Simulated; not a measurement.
# Quasiparticle gap of SnSe2 (P-3m1), part 2 of 3

How far does one-shot GW move the PBE gap of SnSe2 (P-3m1)?

PBE, then G0W0 on it, plane waves, PAW. Known limits of the many-body steps: finite bands, screening cutoff and k mesh; no spin-orbit coupling in G0W0.

So far. Step 3 (Bands along the symmetry lines): Over mesh and path the gap is 0.529 eV, from k = (0.083, 0.083, 0.000) to k = (0.500, 0.000, 0.350). The least direct gap found is 1.092 eV, at k = Γ.

**4. One-shot GW**

G0W0 replaces the xc potential by a self-energy built once from the orbitals of the start. Levels are corrected in the window of bands that the input names, at points of the mesh.

This step: G0W0 on PBE, plane waves, PAW; PAW set soft_1.

Input file input.yaml:

```yaml
crystal:
  lattice:
    - [3.811, 0.0, 0.0]
    - [-1.9055, 3.3004228138, 0.0]
    - [0.0, 0.0, 6.136]
  atoms:
    - { symbol: Sn, position: [0.0, 0.0, 0.0] }
    - { symbol: Se, position: [0.3333333333, 0.6666666667, 0.2614399677] }
    - { symbol: Se, position: [0.6666666667, 0.3333333333, 0.7385600323] }
kpoints:
  mp_grid: { grid: [6, 6, 4] }
hamiltonian:
  xc: pbe
  pseudopotentials: { kind: paw, paw: { folder: soft_1 } }
scf:
  occupations: { method: fixed }
gw:
  n_empty_bands: 495
  ecut_chi: 200.0
  qp_bands: [v2, c2]
  qp_kpoints: band_edges
  screening: { model: contour_deformation }
```

On the command line:

```sh
dft run input.yaml --threads 3 --pin off --max-ram 92160MiB --backend cuda --events-out ev --progress --plain --runs-dir out --devices 1 --max-vram 13GiB
```

Numbers of over 12 decimals in the logs are rounded to 6 here.

The program printed:

```text
GPUs: using 1 of 1 available (devices: 1).
[...]
GPU FFT provider: cuFFT
GPU libraries: cuBLAS 13.8.2, cuFFT 12.4.0, cuSOLVER 12.3.4
Crystal: 3 atoms, lattice volume = 77.178 Å³
Basis set: ecut = 420 eV, 1485 PW (Γ)
Bands: 28, of which v1, the nominal top of the filled ones, is band 23 counted from 1 (22 counted from 0)
Symmetry: 12 space group operations
[...]
k-points: 24 of 144
[...]
GPU buffer pool allocated for 32805 grid points (all kernels)
[...]
SCF iter   1: F=—  HF=-16963.819844 eV  |F-HF|=—  |Δ(HF+E_count)|=         —  Δρ=3.23e-2  dr2=1.66e0  ethr=3.10e-3  ⟨swp⟩=5.0  Hψ=2578  notcnv=0  defer=67
[...]
SCF iter   8: F=-16963.419068 eV  HF=-16963.419068 eV  |F-HF|=1.94e-7  |Δ(HF+E_count)|=   4.23e-6  Δρ=7.68e-6  dr2=8.43e-8  ethr=2.17e-10  ⟨swp⟩=7.8  Hψ=3157  notcnv=0
SCF 1 converged in 8 iterations: F = -16963.419068 eV  dr2 = 8.43e-8
[...]
the band table was solved once the SCF had ended and its energy, with any forces and stress, was formed, with the checks that follow a solve (2950 applications of the Hamiltonian). They found nothing against the state; the energy, forces and stress were not computed again (output.eigenvalues in the input reference)
[...]
NSCF: frozen V_eff on 24 k-points
G₀W₀ screening: q 1/24
[... further progress lines ...]
SCF converged after 8 iterations
Free energy (F): -16963.419068 eV
[...]
Internal energy: -16963.419068 eV  (E = F + TS)
E sigma→0 (E₀):  -16963.419068 eV
Fermi energy:    7.889192 eV
[...]
--- Band table (eV; the first three rows and the last of 24) ---
  k-point 0: bands = [... 19 lower, 7.4043, 7.6111, 7.6111, 7.7880, 8.8794, 11.0728, 12.6065, 12.6065, ... 1 higher]
  k-point 1: bands = [... 19 lower, 7.3180, 7.3180, 7.7348, 7.7348, 9.8595, 11.0538, 12.4424, 12.4424, ... 1 higher]
  k-point 2: bands = [... 19 lower, 7.2669, 7.2669, 7.8248, 7.8248, 10.4989, 10.9428, 12.2884, 12.2884, ... 1 higher]
  k-point 23: bands = [... 19 lower, 3.7758, 4.2254, 7.5327, 7.5327, 10.1903, 12.2199, 12.2199, 13.7625, ... 1 higher]
--- G₀W₀: contour deformation, 8 samples at zero and on the imaginary axis and 2 off it, 144 q-points, 495 empty bands' worth ---
  eigenvalues of the whole cell's RPA ε∞ on this k-mesh (on a slab, of 1 + 4πα/V) = 11.0091, 14.4159, 14.4159; static W/v taken at q = 0 is 0.074362
  bands read: the sum over 518 bands ends inside a degenerate multiplet in 4 slots, whose members it reads at an even weight; the widest, k=1: bands 518 to 519 (counted from 1) at 1/2 each
  gw.qp_kpoints: band_edges: 19 of 24 stored k-points solved, in 1 pass; an edge of the gap read off the rows below is read off those points alone
    valence top: of the k-points left out ik 20 came nearest to being solved in a further pass, in band 23 (counted from 1, as in the quasiparticle table): it holds the edge there only if its correction is more favourable than any solved in that band by at least 0.486 eV; those differ by 0.056 eV
    conduction bottom: of the k-points left out ik 17 came nearest to being solved in a further pass, in band 24 (counted from 1, as in the quasiparticle table): it holds the edge there only if its correction is more favourable than any solved in that band by at least 0.709 eV; those differ by 0.111 eV
    ik  band        ε_KS         Σx   Σc(E_QP)       V_xc       Z   E_QP_lin       E_QP  E_QP is
     0    22      7.6111   -17.4925     1.4983   -15.4207  0.7211     7.0236     7.0376  root
     0    23      7.7880   -17.6626     1.4947   -15.5492  0.7301     7.1551     7.1694  root
     0    24      8.8794   -11.9369    -3.3328   -15.2112  0.7694     8.8209     8.8209  root
     0    25     11.0728    -8.1307    -4.1769   -12.2763  0.7743    11.0416    11.0416  root
     1    22      7.7348   -17.5248     1.4120   -15.5328  0.7257     7.1421     7.1548  root
     1    23      7.7348   -17.5248     1.4120   -15.5328  0.7257     7.1421     7.1548  root
     1    24      9.8595   -12.3035    -3.4932   -15.7335  0.7534     9.7965     9.7964  root
     1    25     11.0538    -8.4206    -4.1999   -12.5975  0.7724    11.0308    11.0308  root
     2    22      7.8248   -17.5792     1.3626   -15.6365  0.7277     7.2327     7.2448  root
     2    23      7.8248   -17.5792     1.3626   -15.6365  0.7277     7.2327     7.2448  root
     2    24     10.4989   -12.1991    -3.9153   -16.0953  0.7366    10.4798    10.4798  root
     2    25     10.9428    -8.4389    -4.1979   -12.6179  0.7761    10.9238    10.9238  root
     3    22      7.8506   -17.5409     1.4671   -15.4579  0.7296     7.2214     7.2347  root
     3    23      7.8876   -17.6227     1.3873   -15.6402  0.7286     7.2807     7.2925  root
     3    24     10.1145   -12.3934    -3.6680   -16.0188  0.7354    10.0720    10.0719  root
     3    25     11.6583    -8.3555    -4.3266   -12.6622  0.7715    11.6385    11.6385  root
     4    22      7.0498   -17.2629     1.7734   -14.8789  0.7126     6.4218     6.4392  root
     4    23      7.6605   -17.4932     1.5266   -15.3727  0.7231     7.0525     7.0666  root
     4    24      9.8301   -11.6800    -3.5706   -15.2000  0.7433     9.7796     9.7795  root
     4    25     12.1607    -8.8050    -4.4804   -13.2870  0.7644    12.1622    12.1622  root
     5    22      6.7748   -16.9005     1.8317   -14.4885  0.7004     6.1780     6.1946  root
     5    23      7.6565   -17.3821     1.4813   -15.3133  0.7230     7.0550     7.0690  root
     5    24     10.0113   -11.4089    -3.7240   -15.0938  0.7415     9.9722     9.9722  root
     5    25     12.1469    -9.2525    -4.4921   -13.7535  0.7659    12.1558    12.1558  root
     6    22      7.5185   -17.2416     1.5862   -15.0428  0.7232     6.8897     6.9058  root
     6    23      7.8892   -17.5464     1.3534   -15.6019  0.7287     7.2864     7.2981  root
     6    24     10.3498   -12.0019    -3.8685   -15.8411  0.7326    10.3206    10.3203  root
     6    25     11.6978    -8.9814    -4.3238   -13.2944  0.7721    11.6869    11.6869  root
     7    22      7.2114   -16.7434     1.6073   -14.5461  0.7144     6.6055     6.6214  root
     7    23      7.7713   -17.5723     1.4376   -15.5348  0.7261     7.1577     7.1713  root
     7    24      9.4354   -11.3250    -3.4834   -14.7236  0.7469     9.3508     9.3506  root
     7    25     11.7844    -8.4586    -4.3223   -12.7655  0.7719    11.7690    11.7690  root
     8    22      6.8195   -16.9662     1.8572   -14.5137  0.7012     6.2087     6.2242  root
     8    23      7.4995   -17.4039     1.5982   -15.2082  0.7187     6.8860     6.9019  root
     8    24      8.7976   -11.0614    -3.2359   -14.2054  0.7559     8.7059     8.7057  root
     8    25     12.2163    -8.1820    -4.4018   -12.5565  0.7676    12.1891    12.1891  root
     9    22      6.6607   -16.7286     1.9772   -14.1659  0.6941     6.0565     6.0753  root
     9    23      7.3184   -17.2430     1.6888   -14.9643  0.7111     6.7118     6.7284  root
     9    24      8.9835   -11.1640    -3.3063   -14.3828  0.7536     8.8961     8.8960  root
     9    25     12.3078    -8.0725    -4.3641   -12.3926  0.7665    12.2639    12.2638  root
[...]
19    22      7.2295   -17.0384     1.6306   -14.8179  0.7104     6.6266     6.6396  root
    19    23      7.3476   -17.2534     1.6978   -14.9370  0.7164     6.7127     6.7290  root
    19    24      9.5915   -11.7076    -3.5596   -15.2073  0.7393     9.5318     9.5316  root
    19    25     12.2432    -7.9395    -4.2998   -12.1940  0.7708    12.1980    12.1979  root
    21    22      6.1627   -16.4924     2.3159   -13.6135  0.6721     5.5939     5.5996  root
    21    23      6.1627   -16.4924     2.3159   -13.6135  0.6721     5.5939     5.5996  root
    21    24      8.9037   -10.5743    -3.2667   -13.7398  0.7535     8.8027     8.8025  root
    21    25     14.1574    -9.6104    -5.2239   -14.8653  0.7002    14.1884    14.1884  root
    23    22      7.5327   -17.3922     1.5805   -15.1997  0.7215     6.9058     6.9207  root
    23    23      7.5327   -17.3922     1.5805   -15.1997  0.7215     6.9058     6.9207  root
    23    24     10.1903   -11.9121    -3.9945   -15.8864  0.7134    10.1701    10.1701  root
    23    25     12.2199    -7.9741    -4.3343   -12.2840  0.7712    12.1955    12.1955  root
```

It took 52 s on 1 × NVIDIA H100 80GB HBM3 (shared by 6 runs) with 3 threads of AMD EPYC 7R13 (Zen 3), shared host; peak memory 2.6 GiB; 78 s of CPU time.

This step gave:

| Item | Value |
| --- | --- |
| bands summed | 518 |
| RPA ε∞ on this mesh (eigenvalues) | 11.01, 14.42, 14.42 |
| plane waves in the screening matrix | 525 |
| q-points in the mesh | 144 |
| G0W0 gap over the corrected points | 1.164 eV |
| k of the valence top | 0, 0.1667, -0.25 |
| k of the conduction bottom | 0, -0.5, -0.5 |
| starting gap on the mesh | 0.7024 eV |
| Z at the valence top | 0.7287 |
| Z at the conduction bottom | 0.7522 |
| least direct G0W0 gap over the corrected points | 1.651 eV |

Over 19 of 24 irreducible mesh points the G0W0 gap is 1.164 eV, from k = (0.000, 0.167, -0.250) to k = (0.000, -0.500, -0.500). The PBE gap of this run on the mesh is 0.702 eV. The two states that bound the G0W0 gap lie that far apart at the start, so the correction of the gap is 1.164 − 0.702 = +0.462 eV. The start of this run differs from the step before in mesh (12×12×4 and 6×6×4).

Labels follow the order of the start: v1 is the top filled band, c1 the lowest empty one; levels that stay degenerate share a row, the window can cut a multiplet, doubted levels are not marked in this list, bands outside the window were not corrected, and the list may be a part of the corrected levels. Levels before and after the correction, in eV, zero at the valence-band top of each column:

```tsv
	conduction bottom	valence top
Kohn-Sham	0.70	0.00
G0W0	1.16	0.00
```

```tsv
	level	occupation	energy (eV)
Kohn-Sham	(0 0.167 -0.25) v2	2	-0.371
Kohn-Sham	(0 0.167 -0.25) v1	2	0.000
Kohn-Sham	(0 0.167 -0.25) c1	0	2.461
Kohn-Sham	(0 0.167 -0.25) c2	0	3.809
Kohn-Sham	(0 -0.5 -0.5) v2	2	-0.901
Kohn-Sham	(0 -0.5 -0.5) v1	2	-0.726
Kohn-Sham	(0 -0.5 -0.5) c1	0	0.702
Kohn-Sham	(0 -0.5 -0.5) c2	0	4.038
G0W0	(0 0.167 -0.25) v2	2	-0.392
G0W0	(0 0.167 -0.25) v1	2	0.000
G0W0	(0 0.167 -0.25) c1	0	3.022
G0W0	(0 0.167 -0.25) c2	0	4.389
G0W0	(0 -0.5 -0.5) v2	2	-0.890
G0W0	(0 -0.5 -0.5) v1	2	-0.725
G0W0	(0 -0.5 -0.5) c1	0	1.164
G0W0	(0 -0.5 -0.5) c2	0	4.549
```

The parts of the quasiparticle energy for the two states that bound the G0W0 gap, in eV on the run's own scale (QP = start + Σx + Σc − Vxc, with Σc at the quasiparticle energy):

```tsv
edge	k	band	start	Σx	Σc	Vxc	Z	QP
valence top	(0.000, 0.167, -0.250)	23	7.889	−17.546	1.353	−15.602	0.729	7.298
conduction bottom	(0.000, -0.500, -0.500)	24	8.591	−11.599	−2.994	−14.463	0.752	8.462
```

[end of part 2 of 3]

[Paths, hosts, dates, memory and timing lines, banners, echoed tables and standing remarks are left out of the program output.]

[Logs are printed without paths, hosts, clocks, repeated set-up lines and the standing remarks that a program may print on its own settings, such as how far it seeks lower states.]

[Runs of the session that timed out or met a known fault of the program may be left out.]

[Cells called generated may have been cut or substituted from an entry of the Crystallography Open Database or the Materials Project.]

[Hosts, paths, dates, database ids (printed as entryN), source tags and the programs' standing remarks are cut or masked in the printed files.]

[Where an RPA ε∞ is given, it is that of the G0W0 mesh and is not shown converged in it. Names of k-points follow the symmetry that the program found, which can be lower than the space group named. Band edges on a path are those of the sampled points; other points can move an edge, and change direct to indirect where valleys lie close.]

[Hybrid gaps are those of their k-mesh and are not shown converged in it.]
